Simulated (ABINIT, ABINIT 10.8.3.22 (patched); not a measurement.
## How slowly RPA converges: Ca2FeH6 (Fm-3m)

How does the RPA correlation energy of Ca2FeH6 (Fm-3m) approach its basis limit?

Main program and level: ABINIT 10.8.3.22 (patched build); LDA and many-body steps on it, plane waves.

### 1. The structure

It takes space group Fm-3m (No. 225, cubic). The conventional cell has a = 6.992 Å, b = 6.992 Å, c = 6.992 Å, α = 90.00°, β = 90.00°, γ = 90.00°. Ca has 12 H at 2.48 Å nearest. Fe has 6 H at 1.59 Å nearest. Nearest to H lie 1 Fe at 1.59 Å and 4 H at 2.25 Å and 4 Ca at 2.48 Å. Farther neighbours are not listed.

The cell and positions are those that the Materials Project relaxed with its own functionals (PBE, PBE+U or r2SCAN), kept fixed.

### 2. Empty states on the mesh, 2×2×2 mesh, 302 bands

This step: ABINIT 10.8.3.22 (patched build); DFT, LDA, plane waves, norm-conserving pseudopotentials.

The sums over transitions need many empty states on a uniform mesh; this step solves for them.

Input file run.abi:

```
acell 3*1.0 Angstrom
rprim 
  0.000000000000 3.496077550000 3.496077550000
  3.496077550000 0.000000000000 3.496077550000
  3.496077550000 3.496077550000 0.000000000000
ntypat 3
znucl 20 26 1
natom 9
typat 1 1 2 3 3 3 3 3 3
xred 
  0.250000000000 0.250000000000 0.250000000000
  0.750000000000 0.750000000000 0.750000000000
  0.000000000000 0.000000000000 0.000000000000
  0.771967350000 0.228032650000 0.228032650000
  0.228032650000 0.771967350000 0.771967350000
  0.228032650000 0.771967350000 0.228032650000
  0.771967350000 0.228032650000 0.771967350000
  0.228032650000 0.228032650000 0.771967350000
  0.771967350000 0.771967350000 0.228032650000
pp_dirpath "pseudos"
pseudos "Ca.upf, Fe.upf, H.upf"
ecut 39
ngkpt 2 2 2
nshiftk 1
shiftk 0 0 0
kptopt 1
chksymbreak 0
iscf -2
irdden 1
istwfk *1
nband 302
nbdbuf 26
tolwfr 1e-09
nstep 60
prtvol 0
indata_prefix "in"
outdata_prefix "out"
tmpdata_prefix "tmp"
```

Started as:

```console
$ abinit run.abi > log
```

Numbers of over 12 decimals in the logs are rounded to 6 here.

The log of the run:

```text
.Version 10.8.3.22 of ABINIT. v10.8.2 released Aug 2026.

 Symmetries : space group Fm -3 m (#225); Bravais cF (face-center cubic)
[... echo of the input left out ...]
== DATASET  1 ==================================================================
-   mpi_nproc: 1, omp_nthreads: -1 (-1 if OMP is not activated)

--- !DatasetInfo
iteration_state: {dtset: 1, }
dimensions: {natom: 9, nkpt: 3, mband: 302, nsppol: 1, nspinor: 1, nspden: 1, mpw: 6754, }
cutoff_energies: {ecut:  39.0, pawecutdg:  -1.0, }
electrons: {nelect:   4.20000000E+01, charge:   0.00000000E+00, occopt:   1.00000000E+00, tsmear:   1.00000000E-02, }

 Real(R)+Recip(G) space primitive vectors, cartesian coordinates (Bohr,Bohr^-1):
 R(1)=  0.0000000  6.6066291  6.6066291  G(1)= -0.0756816  0.0756816  0.0756816
 R(2)=  6.6066291  0.0000000  6.6066291  G(2)=  0.0756816 -0.0756816  0.0756816
 R(3)=  6.6066291  6.6066291  0.0000000  G(3)=  0.0756816  0.0756816 -0.0756816
 Unit cell volume ucvol=  5.7672632E+02 bohr^3
 Angles (23,13,12)=  6.00000000E+01  6.00000000E+01  6.00000000E+01 degrees

 getcut: wavevector=  0.0000  0.0000  0.0000  ngfft=  54  54  54
         ecut(hartree)=     39.000   => boxcut(ratio)=   2.05660

--- Pseudopotential description ------------------------------------------------
- Ca Generated using ONCVPSP code by D. R. Hamann
- 20.00000  10.00000  180309                  znucl, zion, pspdat
12 -1012 2 -1 1724                            pspcod,pspxc,lmax,lloc,mmax
     nproj     2     2     2
  pspatm : epsatm=   12.51424511
         --- l  ekb(1:nproj) -->
             0   10.026170    0.975458
             1    2.942990    0.445396
             2   -3.490458   -1.115963
 pspatm: atomic psp has been read  and splines computed

- Fe Generated using ONCVPSP code by D. R. Hamann
- 26.00000  16.00000  180309                  znucl, zion, pspdat
12 -1012 2 -1 1408                            pspcod,pspxc,lmax,lloc,mmax
     nproj     2     2     2
  pspatm : epsatm=   15.14527392
         --- l  ekb(1:nproj) -->
[...]
pspatm: atomic psp has been read  and splines computed

- H Generated using ONCVPSP code by D. R. Hamann
-  1.00000   1.00000  180309                  znucl, zion, pspdat
12 -1012 1 -1 1180                            pspcod,pspxc,lmax,lloc,mmax
     nproj     2     1     0
  pspatm : epsatm=    0.35439867
         --- l  ekb(1:nproj) -->
[...]
1   -0.275071
 pspatm: atomic psp has been read  and splines computed

--------------------------------------------------------------------------------

================================================================================
 prteigrs : about to open file out_EIG
 Non-SCF case, kpt    1 (  0.00000  0.00000  0.00000), residuals and eigenvalues=
  9.52E-11  1.06E-10  1.40E-10  5.60E-10  3.34E-10  1.87E-10  1.99E-10  3.02E-10
[...]
1.18E-10  2.03E-10  8.49E-11  5.20E-10  5.27E-10  6.38E-11  4.18E-10  9.92E-11
[...]
1.59E-05  2.74E-05  4.51E-06  4.39E-05  9.83E-05  1.20E-03
 -2.9425E+00 -1.7108E+00 -1.7108E+00 -1.7108E+00 -1.2716E+00 -1.2691E+00
 -5.8631E-01 -5.8631E-01 -5.8631E-01 -5.7921E-01 -5.7921E-01 -5.7921E-01
[...]
4.3534E+00  4.3534E+00  4.3708E+00  4.3712E+00  4.3916E+00  4.3916E+00
  4.3916E+00  4.4934E+00
 prteigrs : prtvol=0 or 1, do not print more k-points.

--- !ResultsGS
iteration_state: {dtset: 1, }
comment   : Summary of ground state results
lattice_vectors:
- [  0.0000000,   6.6066291,   6.6066291, ]
- [  6.6066291,   0.0000000,   6.6066291, ]
- [  6.6066291,   6.6066291,   0.0000000, ]
lattice_lengths: [   9.34318,    9.34318,    9.34318, ]
lattice_angles: [ 60.000,  60.000,  60.000, ] # degrees, (23, 13, 12)
lattice_volume:   5.7672632E+02
convergence: {deltae:  0.000E+00, res2:  0.000E+00, residm:  9.994E-10, diffor:  0.000E+00, }
etotal    :  -2.06246115E+02
entropy   :   0.00000000E+00
fermie    :   1.75970476E-01
cartesian_stress_tensor: null
pressure_GPa: null
xred      :
- [  2.5000E-01,   2.5000E-01,   2.5000E-01, Ca]
- [  7.5000E-01,   7.5000E-01,   7.5000E-01, Ca]
- [  0.0000E+00,   0.0000E+00,   0.0000E+00, Fe]
- [  7.7197E-01,   2.2803E-01,   2.2803E-01,  H]
- [  2.2803E-01,   7.7197E-01,   7.7197E-01,  H]
- [  2.2803E-01,   7.7197E-01,   2.2803E-01,  H]
- [  7.7197E-01,   2.2803E-01,   7.7197E-01,  H]
- [  2.2803E-01,   2.2803E-01,   7.7197E-01,  H]
- [  7.7197E-01,   7.7197E-01,   2.2803E-01,  H]
cartesian_forces: null
force_length_stats: {min: null, max: null, mean: null, }

 Integrated electronic density in atomic spheres:
 ------------------------------------------------
 Atom  Sphere_radius  Integrated_density
[...]
================================================================================

 ----iterations are completed or convergence reached----

 Mean square residual over all n,k,spin=   39.606E-11; max=  99.941E-11
 reduced coordinates (array xred) for    9 atoms
[...]
0.228032650000      0.228032650000      0.771967350000
       0.771967350000      0.771967350000      0.228032650000

 cartesian coordinates (angstrom) at end:
    1      1.748039     1.748039     1.748039
    2      5.244116     5.244116     5.244116
    3      0.000000     0.000000     0.000000
[...]
8      3.496078     3.496078     1.594440
    9      3.496078     3.496078     5.397715
 length scales=  1.889726125908  1.889726125908  1.889726125908 bohr
              =  1.000000000000  1.000000000000  1.000000000000 angstroms
 prteigrs : about to open file out_EIG
 Eigenvalues (hartree) for nkpt=   3  k points:
 kpt#   1, nband=302, wtk=  0.12500, kpt=  0.0000  0.0000  0.0000 (reduced coord)
[...]
4.24662    4.24697    4.24697    4.24697    4.25762    4.25762    4.25762    4.26872
   4.32544    4.32544    4.32544    4.34389    4.34390    4.35341    4.35342    4.35342
   4.37080    4.37121    4.39156    4.39159    4.39163    4.49339
 prteigrs : prtvol=0 or 1, do not print more k-points.

== END DATASET(S) ==============================================================
================================================================================

 -outvars: echo values of variables after computation  --------
            nband         302
             nkpt           3
          spgroup         225
 [... the other variables as echoed above ...]

 Calculation completed.
```

Elapsed: 4.2 min, on 1 MPI rank of Arm Neoverse V2, shared host; peak memory 0.19 GiB.

This step gave:

```
gap                                                           : 1.215 eV
k of the valence top                                          : 0.5, 0.5, 0
k of the conduction bottom                                    : 0.5, 0.5, 0
least direct gap                                              : 1.215 eV
k points computed                                             : 3
lowest point of the top converged band, above the valence top : 107.7563 eV
```

On this mesh the gap is 1.215 eV.

The density comes from a self-consistent run that is not shown.

### 3. RPA energy: 2×2×2 mesh, 62 bands, screening to 43.5 eV

The RPA dielectric matrix is built and inverted for each q.

This step: RPA screening on LDA, plane waves, norm-conserving pseudopotentials.

Edit run.abi of step 2 so:

```diff
@@ -27,10 +27,15 @@
 chksymbreak 0
-iscf -2
-irdden 1
 istwfk *1
-nband 302
-nbdbuf 26
-tolwfr 1e-09
-nstep 60
-prtvol 0
+occopt 1
+irdwfk 1
+optdriver 3
+nband 62
+ecuteps 1.6
+inclvkb 2
+awtr 1
+symchi 1
+gwcalctyp 1
+nfreqre 0
+nfreqim 8
+gwrpacorr 1
 indata_prefix "in"
```

Started as:

```console
$ abinit run.abi > log
```

The log of the run:

```text
.Version 10.8.3.22 of ABINIT. v10.8.2 released Aug 2026.

 Symmetries : space group Fm -3 m (#225); Bravais cF (face-center cubic)
[... echo of the input left out ...]
== DATASET  1 ==================================================================
-   mpi_nproc: 1, omp_nthreads: -1 (-1 if OMP is not activated)

--- !DatasetInfo
iteration_state: {dtset: 1, }
dimensions: {natom: 9, nkpt: 3, mband: 62, nsppol: 1, nspinor: 1, nspden: 1, mpw: 6754, }
cutoff_energies: {ecut:  39.0, pawecutdg:  -1.0, }
electrons: {nelect:   4.20000000E+01, charge:   0.00000000E+00, occopt:   1.00000000E+00, tsmear:   1.00000000E-02, }

 SCREENING: Calculation of the susceptibility and dielectric matrices

 Based on a program developped by R.W. Godby, V. Olevano, G. Onida, and L. Reining.
 Incorporated in ABINIT by V. Olevano, G.-M. Rignanese, and M. Torrent.
.Using double precision arithmetic ; gwpc =  8

[... cell and pseudopotentials left out ...]
--------------------------------------------------------------------------------

 ==== K-mesh for the wavefunctions ====
 Number of points in the irreducible wedge :     3
[... list of points left out ...]
 Together with 48 symmetry operations and time-reversal symmetry
 yields     8 points in the full Brillouin Zone.

 ==== Q-mesh for the screening function ====
 Number of points in the irreducible wedge :     3
[... list of points left out ...]
 Together with 48 symmetry operations and time-reversal symmetry
 yields     8 points in the full Brillouin Zone.

 setmesh: FFT mesh size selected  =    32x   32x   32
          total number of points  =        32768

 vcoul_init : cutoff-mode = AUXILIARY_FUNCTION
 q-points for optical limit:   1
     1)      0.000010    0.000020    0.000030

- screening: taking advantage of time-reversal symmetry
- Maximum band index for partially occupied states nbvw = 21
- Remaining bands to be divided among processors   nbcw = 41
- Number of bands treated by each node ~41

 Number of electrons calculated from density =   42.0000; Expected =   42.0000
 average of density, n =  0.072825
 r_s =    1.4855
 omega_plasma =   26.0313 [eV]

 calculating chi0 at frequencies [eV] :
  1    0.000000E+00    0.000000E+00
  2    0.000000E+00    1.343289E+03
  3    0.000000E+00    2.404413E+02
[...]
8    0.000000E+00    3.079585E+00
  9    0.000000E+00    5.512287E-01

--------------------------------------------------------------------------------
  q-point number  1        q = ( 0.000000, 0.000000, 0.000000) [r.l.u.]
--------------------------------------------------------------------------------
[... chi0 elements left out ...]
  [... further frequencies ...]

 For q-point:  0.000010 0.000020 0.000030
  dielectric constant =   5.1316
  dielectric constant without local fields =   5.9056

  Average fulfillment of the sum rule on Im[epsilon] for q-point    1 :     41.67  [%]
[... wings left out ...]
  q-point number  2        q = ( 0.500000, 0.000000, 0.000000) [r.l.u.]
--------------------------------------------------------------------------------
[... chi0 elements left out ...]
  [... further frequencies ...]

  Average fulfillment of the sum rule on Im[epsilon] for q-point    2 :     49.36  [%]

 [... 1 further q-points ...]
```

Elapsed: 15 s, on 1 MPI rank; peak memory 0.27 GiB.

This step gave:

```
ε∞ with local fields, on this mesh, along the program's q direction : 5.132
the same without local fields                                       : 5.906
plasma frequency                                                    : 26.03 eV
plane waves in the screening matrix                                 : 59
RPA correlation energy                                              : -21.06 eV
```

Local fields lower ε∞ by 13 %. On a Γ-centred mesh this coarse the value itself is usually too large, while a short band sum pulls it down.

### 4. RPA energy: 2×2×2 mesh, 111 bands, screening to 70.7 eV

Edit run.abi of step 3 so:

```diff
@@ -31,4 +31,4 @@
 optdriver 3
-nband 62
-ecuteps 1.6
+nband 111
+ecuteps 2.6
 inclvkb 2
```

Started as:

```console
$ abinit run.abi > log
```

The log of the run:

```text
.Version 10.8.3.22 of ABINIT. v10.8.2 released Aug 2026.

 Symmetries : space group Fm -3 m (#225); Bravais cF (face-center cubic)
[... echo of the input left out ...]
== DATASET  1 ==================================================================
-   mpi_nproc: 1, omp_nthreads: -1 (-1 if OMP is not activated)

--- !DatasetInfo
iteration_state: {dtset: 1, }
dimensions: {natom: 9, nkpt: 3, mband: 111, nsppol: 1, nspinor: 1, nspden: 1, mpw: 6754, }
cutoff_energies: {ecut:  39.0, pawecutdg:  -1.0, }
electrons: {nelect:   4.20000000E+01, charge:   0.00000000E+00, occopt:   1.00000000E+00, tsmear:   1.00000000E-02, }

 SCREENING: Calculation of the susceptibility and dielectric matrices

 Based on a program developped by R.W. Godby, V. Olevano, G. Onida, and L. Reining.
 Incorporated in ABINIT by V. Olevano, G.-M. Rignanese, and M. Torrent.
.Using double precision arithmetic ; gwpc =  8

[... cell and pseudopotentials left out ...]
--------------------------------------------------------------------------------

 ==== K-mesh for the wavefunctions ====
 Number of points in the irreducible wedge :     3
[...]
- Number of bands treated by each node ~90

 Number of electrons calculated from density =   42.0000; Expected =   42.0000
 average of density, n =  0.072825
 r_s =    1.4855
 omega_plasma =   26.0313 [eV]

 calculating chi0 at frequencies [eV] :
  1    0.000000E+00    0.000000E+00
  2    0.000000E+00    1.343289E+03
  3    0.000000E+00    2.404413E+02
[...]
8    0.000000E+00    3.079585E+00
  9    0.000000E+00    5.512287E-01

--------------------------------------------------------------------------------
  q-point number  1        q = ( 0.000000, 0.000000, 0.000000) [r.l.u.]
--------------------------------------------------------------------------------
[... chi0 elements left out ...]
  [... further frequencies ...]

 For q-point:  0.000010 0.000020 0.000030
  dielectric constant =   5.1048
  dielectric constant without local fields =   5.9296

  Average fulfillment of the sum rule on Im[epsilon] for q-point    1 :     55.49  [%]
[... wings left out ...]
  q-point number  2        q = ( 0.500000, 0.000000, 0.000000) [r.l.u.]
--------------------------------------------------------------------------------
[... chi0 elements left out ...]
  [... further frequencies ...]

  Average fulfillment of the sum rule on Im[epsilon] for q-point    2 :     60.09  [%]

 [... 1 further q-points ...]
```

Wall time 35 s (1 MPI rank); peak memory 0.42 GiB.

Numbers from this step:

```
ε∞ with local fields, on this mesh, along the program's q direction : 5.105
the same without local fields                                       : 5.930
plasma frequency                                                    : 26.03 eV
plane waves in the screening matrix                                 : 113
RPA correlation energy                                              : -30.99 eV
```

(Part 1 of 2 ends here.)

[Paths, hosts, dates, memory and timing lines, banners, echoed tables and standing remarks are left out of the program output.]

[Logs are printed without paths, hosts, clocks, repeated set-up lines and the standing remarks that a program may print on its own settings, such as how far it seeks lower states.]

[Runs of the session that timed out or met a known fault of the program may be left out.]

[Hosts, paths, dates, database ids (printed as entryN), source tags and the programs' standing remarks are cut or masked in the printed files.]

[G0W0 gaps are taken among the corrected bands and points alone; a level outside them can change the order at an edge.]

[Where the unnamed code stands beside ABINIT at settings called matched, ABINIT's density can come from a denser mesh and the files from another edition; pairs whose starting gaps differed by over 0.03 eV were left out, so agreement reads better than it is.]
